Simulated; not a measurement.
# Cu_Al (+1) in a 72-atom cell of AlN (P6_3mc), part 2 of 2

Wanted: the geometry of Cu_Al at charge +1 in AlN (P6_3mc), and the states that it brings. We take a cell of 72 host atoms with 1 Al taken out and 1 Cu put in.

Plane-wave PAW DFT, r2SCAN; relaxation and single points of a defect supercell at fixed charge in a uniform background.

So far: Starting point; Geometry, r2SCAN.

## Step 2: Geometry, r2SCAN (continued)

Level of this step: plane-wave PAW DFT, r2SCAN; relaxation of all atoms of a defect supercell at fixed charge in a uniform background; PAW set soft_1.

Relaxation path:

| step | energy less that of the first step (eV) | largest force component (eV/Å) |
| --- | --- | --- |
| 1 | 0.0000 | 2.0658 |
| 2 | -1.5538 | 1.0583 |
| 3 | -2.2443 | 0.0701 |
| 4 | -2.2477 | 0.0263 |
| 5 | -2.2479 | 0.0094 |

The atoms that moved most (Å, from the sites as typed, ahead of the random displacement, the mean shift of all atoms taken out):

```csv
atom,dx,dy,dz,length
N35,0.039,-0.022,-0.021,0.050
N43,-0.004,0.042,-0.021,0.047
N40,0.002,-0.002,0.046,0.046
N11,-0.037,-0.016,-0.019,0.045
Al33,-0.001,0.001,-0.040,0.040
Al41,0.000,-0.007,-0.037,0.038
Al9,0.006,0.004,-0.037,0.038
Al26,-0.009,-0.031,0.018,0.037
```

The largest force component ends at 0.0094 eV/Å, within the tolerance of 0.02 eV/Å. The energy fell by 2.25 eV, counted from the randomly displaced start.

Neighbours of Cu34 at the end:

```
atom  distance (Å)
 N35         1.932
 N11         1.934
 N43         1.934
 N40         1.950
 N36         3.089
Al41         3.092
 Al9         3.093
Al33         3.093
Al37         3.094
Al45         3.096
Al13         3.097
Al58         3.124
Al26         3.125
Al66         3.127
Al42         3.128
 Al2         3.129
```

## Step 3: Levels and charges at this geometry

The relaxed structure is kept and the sampling changed to a 2×2×2 shifted mesh. This run also reports how far each state near the gap is spread, and the spin density at the nuclei.

The sampling is now a 2×2×2 shifted mesh.

qp1_M3.point/input.yaml

```yaml
crystal:
  checkpoint: "../qp1_M3.relax.run"
  host: checkpoint
total_charge: 1
basis:
  ecutwfc: 500
  xc_grid: 2
hamiltonian:
  xc: r2scan
  pseudopotentials: { kind: paw, paw: { folder: soft_1 } }
kpoints:
  mp_grid: { grid: [2, 2, 2], shift: [0.5, 0.5, 0.5] }
magnetization:
  spin_polarized: true
  initial_magnetization: 3
  spin_locking: { lock_magnetization: hard }
scf:
  occupations: { method: fermi_dirac, width: 0.01 }
  max_iter: 60
output:
  forces: true
  eigenvalues: true
  charged_corrections:
    epsilon: [4.49, 4.49, 4.72]
    static_epsilon: [8.15, 8.15, 9.65]
    defect_position: [0.444444, 0.555556, 0.499602]
  eigenstates: { localisation: true }
  populations: true
  efg: {}
checkpoint:
  read: "../qp1_M3.relax.run"
  write: "../qp1_M3.point.run"
  compress: false
  write_wavefunctions: false
  write_every: 100000
```

Run with:

```
dft run input.yaml --threads 4 --pin off --max-ram 15073MiB --backend cpu --events-out ev --progress --plain --runs-dir out
```

Numbers of over 12 decimals in the logs are rounded to 6 here.

The log of the run:

```text
[...]
crystal.checkpoint: the structure is that of <dir>, a `relax` run, at its step 5: its result, under r2scan at a charge of 1 e; 72 atoms read, 1 with a starting moment; crystal.structure_sha256 for this input is
[...]
Crystal: 72 atoms, lattice volume = 748.907 Å³
Basis set: ecut = 500 eV, 18913 PW (Γ), exchange–correlation on 144×144×150 points (8 copies of the dense FFT grid, shifted against one another)
Bands: 225, of which v1, the nominal top of the filled ones, is band 152 counted from 1 (151 counted from 0)
Symmetry: 1 space group operations
[...]
k-points: 4 of 8 (time reversal used)
[...]
Stability of the state it starts from, as read at its close in the collinear treatment: not read, because the mixer in use, unlike msr1, does not test its closes by its own steps (another_mixer); its run was given moments
Starting moments: Σ|m| = 3 μB on 1 of 72 sites; this step starts from the density that it was given
[...]
SCF iter  10: F=-39517.611911 eV  HF=-39517.611911 eV  |F-HF|=8.97e-9  |Δ(HF+E_count)|=   3.08e-8  Δρ=1.31e-6 (↑1.14e-6 ↓1.31e-6)  dr2=2.86e-8  dr2_τ=2.82e-10  dr2_m=5.76e-10  M=3.000 μB ∫|m|=3.144 μB  ethr=3.30e-11  ⟨swp⟩=5.6  Hψ=5627  notcnv=0
SCF 1 converged in 10 iterations: F = -39517.611911 eV  dr2 = 2.86e-8
[...]
this state was not tested for a lower state beside it, because the mixer in use, unlike msr1, does not test its closes by its own steps (another_mixer; see scf.mixing.algorithm and scf.lower_state_search)
SCF converged after 10 iterations
Magnetization: 3.0000 μB (153.0000 up, 150.0000 down)
Absolute magnetization: 3.1511 μB (∫|ρ↑−ρ↓|, with the PAW one-centre terms)
[...]
Per-site moments (μB) at R_I (Å): [(-1.477089744785003e-5, 0.777812), (0.00154487, 0.773483), (0.000533856, 0.773461), [... 69 left out ...]
Free energy (F): -39517.611911 eV
[...]
Internal energy: -39517.611911 eV  (E = F + TS)
E sigma→0 (E₀):  -39517.611911 eV
Fermi energy:    7.190582 (↑ 9.694938, ↓ 7.142902) eV
[...]
--- Forces (eV/Å), atoms counted from 1 ---
  atom   1  Al     0.02573229    -0.01348455    -0.03937699
  atom   2  Al     0.11218979     0.02295790     0.04920644
  [... 6 atoms left out ...]
  atom   9  Al     0.00891311    -0.03625430    -0.03994334
  [... 1 atom left out ...]
  atom  11  N     -0.04029309    -0.06577492    -0.00727947
  [... 1 atom left out ...]
  atom  13  Al     0.03364454    -0.00997633    -0.00627554
  [... 20 atoms left out ...]
  atom  34  Cu    -0.01435339     0.00383934     0.01038868
  atom  35  N      0.05913090    -0.04036141     0.02052637
  atom  36  N     -0.04158601     0.02869948     0.03578629
  atom  37  Al     0.02811944    -0.01370034    -0.02419041
  [... 2 atoms left out ...]
  atom  40  N     -0.02884740     0.02645255     0.02658259
  [... 2 atoms left out ...]
  atom  43  N      0.03144685     0.05661310     0.00622604
  [... 1 atom left out ...]
  atom  45  Al     0.02038429    -0.01886791    -0.00868238
  [... 27 atoms left out ...]
  max |Σ_I F_I| component: 1.35e-2 eV/Å
--- PAW observables at the nuclei: V_zz in 10²¹ V/m², potentials from the cell's mean, atoms counted from 1 ---
  [... 16 lines on atoms farther from the defect left out ...]
  atom   9  Al V_zz =    +1.452187   η = 0.0561   by run symmetry: allowed
            electrostatic potential = -1230.885061 V   contact ρ = 10108.201833 e/Å³   contact ρ_s (e/Å³): all electrons -0.059694, valence -0.060076
  [... 2 lines on atoms farther from the defect left out ...]
  atom  11  N  V_zz =    +5.446694   η = 0.0688   by run symmetry: allowed
[...]
atom  13  Al V_zz =    +0.999963   η = 0.6936   by run symmetry: allowed
[...]
atom  34  Cu V_zz =    -1.091167   η = 0.0246   by run symmetry: allowed
[...]
atom  35  N  V_zz =    +5.443165   η = 0.0760   by run symmetry: allowed
[...]
atom  36  N  V_zz =    -0.073757   η = 0.1759   by run symmetry: allowed
[...]
atom  37  Al V_zz =    +0.932585   η = 0.6640   by run symmetry: allowed
[...]
atom  40  N  V_zz =    +5.420251   η = 0.0016   by run symmetry: allowed
[...]
atom  43  N  V_zz =    +5.448807   η = 0.0697   by run symmetry: allowed
[...]
atom  45  Al V_zz =    +0.994969   η = 0.6926   by run symmetry: allowed
[...]
F Makov-Payne    = n/a  (the rows are of the electrons' constant alone; dft place-levels tells what screens the charge)
[...]
--- Band table (eV; the first three rows and the last of 8) ---
[...]
[... further k-points left out ...]
--- Löwdin populations: 72 sites ---
  site symbol       q [e]    m [muB]
     0     Al      1.8543    -0.0005
     1     Al      1.8714    -0.0066
  [... 6 atoms left out ...]
     8     Al      1.8732    -0.0090
  [... 1 atom left out ...]
    10      N      5.9503     0.4928
  [... 1 atom left out ...]
    12     Al      1.8732    -0.0094
  [... 20 atoms left out ...]
    33     Cu     17.6548     0.7013
    34      N      5.9478     0.4985
    35      N      6.0700     0.0107
    36     Al      1.8735    -0.0094
  [... 2 atoms left out ...]
    39      N      5.9507     0.4896
  [... 2 atoms left out ...]
    42      N      5.9508     0.4918
  [... 1 atom left out ...]
    44     Al      1.8734    -0.0093
  [... 27 atoms left out ...]
  spilling = 0.008074 (of n_electrons = 303.000000)
```

Wall time 2.7 min (4 threads of Intel Xeon Platinum 8375C at 2.90GHz (Ice Lake), shared host); peak memory 4.8 GiB; 9.9 min of CPU time.

In the SCF lines HF is the Harris–Foulkes energy and dr2 the Hartree energy of the density residual, in eV; the loop may stop once dr2 is under the threshold and the program's other checks hold. Hψ counts applications of the Hamiltonian.

Under r2SCAN at a 2×2×2 shifted mesh the largest force component on this structure is 0.12 eV/Å, so it isn't at rest in these settings.

From eigenstates.tsv, first k-point; energies on the run's zero. The participation number counts the atoms that a state is spread over, of 72; bands count from 0.

| spin | band | energy (eV) | occupation | participation | largest share on | share |
| --- | --- | --- | --- | --- | --- | --- |
| down | 144 | 6.417 | 1.00 | 39.4 | N39 | 0.05 |
| down | 145 | 6.469 | 1.00 | 39.5 | N43 | 0.05 |
| down | 146 | 6.554 | 1.00 | 38.9 | N36 | 0.07 |
| down | 147 | 6.598 | 1.00 | 38.6 | N23 | 0.05 |
| down | 148 | 6.697 | 1.00 | 39.8 | N31 | 0.04 |
| down | 149 | 6.761 | 1.00 | 40.7 | N55 | 0.04 |
| down | 150 | 7.519 | 0.00 | 5.6 | Cu34 | 0.33 |
| down | 151 | 7.724 | 0.00 | 5.8 | Cu34 | 0.31 |
| down | 152 | 7.870 | 0.00 | 5.4 | Cu34 | 0.31 |
| down | 153 | 13.026 | 0.00 | 67.6 | Al61 | 0.02 |
| down | 154 | 13.060 | 0.00 | 67.4 | Al38 | 0.02 |
| up | 147 | 6.483 | 1.00 | 37.6 | N55 | 0.06 |
| up | 148 | 6.519 | 1.00 | 35.5 | Cu34 | 0.07 |
| up | 149 | 6.654 | 1.00 | 41.9 | N63 | 0.04 |
| up | 150 | 6.693 | 1.00 | 33.5 | N35 | 0.08 |
| up | 151 | 6.719 | 1.00 | 33.6 | N11 | 0.06 |
| up | 152 | 6.840 | 1.00 | 29.0 | N40 | 0.10 |
| up | 153 | 13.005 | 0.00 | 68.1 | Al18 | 0.02 |
| up | 154 | 13.036 | 0.00 | 67.9 | Al53 | 0.02 |
| up | 155 | 13.092 | 0.00 | 67.4 | N40 | 0.02 |
| up | 156 | 13.270 | 0.00 | 62.8 | Al18 | 0.03 |
| up | 157 | 13.323 | 0.00 | 63.4 | Al61 | 0.03 |

Under r2SCAN at the first k-point of a 2×2×2 shifted mesh, the highest filled state is spin up, spread over 29 of 72 atoms, and the lowest empty one, 0.68 eV above it, is spin down, spread over 6 of 72 atoms.

Löwdin populations of the atoms near the centre, and their excess over far atoms of the same element, which can also hold differences between inequivalent host sites (the log counts sites from 0):

```csv
atom,distance from the centre (Å),electrons,excess
Cu34,0.01,17.655,-
N11,1.93,5.950,-0.108
N43,1.93,5.951,-0.108
N35,1.94,5.948,-0.111
N40,1.94,5.951,-0.108
Al13,3.09,1.873,0.018
Al45,3.09,1.873,0.018
Al9,3.09,1.873,0.018
```

The largest moments in the atoms' spheres: Cu34 0.85, N35 0.33, N40 0.33, N11 0.33, N43 0.33, N59 0.04 μB.

Contact couplings A = (2/3) μ0 ge μB gN μN ρs / (2S h), for each element's most abundant magnetic isotope:

```
atom  isotope  distance from the centre (Å)  contact spin density (e/Å³)  A (MHz)
Cu34     63Cu                          0.01                        -2.95   -172.6
 N11      14N                          1.93                        0.622      9.9
 N43      14N                          1.93                        0.619      9.9
 N35      14N                          1.94                        0.618      9.9
 N40      14N                          1.94                        0.606      9.7
Al37     27Al                          3.09                      -0.0700     -4.0
Al13     27Al                          3.09                      -0.0697     -4.0
Al45     27Al                          3.09                      -0.0693     -4.0
Al41     27Al                          3.10                      -0.0598     -3.4
 Al9     27Al                          3.09                      -0.0597     -3.4
```

From the caveats of place-levels on the r2SCAN run of this state at a 2×2×2 shifted mesh, each cut to its opening words:

- charge +1 (3 μB): flagged: stability check not made

## Step 4: Summary of results

```yaml
charge: +1
total_moment: 3.00 μB, locked in the input
energy_gained_in_the_first_finished_relaxation_of_this_state_as_set_up: 2.25 eV, from the randomly displaced start
largest_displacement_from_the_ideal_sites: 0.05 Å
neighbours_of_cu34: N 1.93, N 1.93, N 1.93, N 1.95, N 3.09, Al 3.09, Al 3.09, Al 3.09, Al 3.09, Al 3.10, Al 3.10, Al 3.12, Al 3.13, Al 3.13 Å
correction_by_place_levels_image_charge_and_alignment_r2scan: 0.33 eV
move_of_cu34_off_its_site: 0.01 Å
highest_filled_state_at_the_first_k_point: spin up, spread over 29 of 72 atoms
lowest_empty_state_at_the_first_k_point: 0.68 eV above it, spin down, spread over 6 of 72 atoms
largest_moment_in_an_atom_s_sphere: 0.85 μB on Cu34
largest_contact_hyperfine_coupling: -173 MHz (63Cu, Cu34)
```

At charge +1 the cell relaxes by 2.25 eV from its start (a figure that depends in part on that start) in its first finished relaxation; after the last one (r2SCAN) atoms stand up to 0.05 Å from the ideal sites; at the first k-point the highest filled state is spread over 29 of 72 atoms and the lowest empty one lies 0.68 eV above it. place-levels (r2SCAN) holds charge +1 at 3 μB (lowest) and 1 μB (0.22 eV over the lowest), and puts (+1/0) at 0.39 eV above the valence top, with a gap of 4.88 eV. The energy fell by 2.248 eV from the randomly displaced start; against the sites as typed, N35 ends farthest off, by 0.05 Å, once the mean shift is taken out. Against a neutral run at the same places, place-levels reads the difference in charge as narrow (1.06 Å where it is widest against the cell, wide from 1.40 Å); the carrier so read can be that of either run. What this leaves open: r2SCAN makes the gap too small and tends to spread out bound carriers; force components of up to 0.12 eV/Å remain in a run at the final settings.

[Logs are printed without paths, hosts, clocks, repeated set-up lines and the standing remarks that a program may print on its own settings, such as how far it seeks lower states.]

[Hosts, paths, dates, database ids (printed as entryN), source tags and the programs' standing remarks are cut or masked in the printed files.]

[A defect's name tells the site on which it was built; relaxed atoms can leave that site.]

[For some hosts the program warned that the k-mesh of the response run may be too coarse for force constants and the static dielectric constant; such warnings are not shown here.]
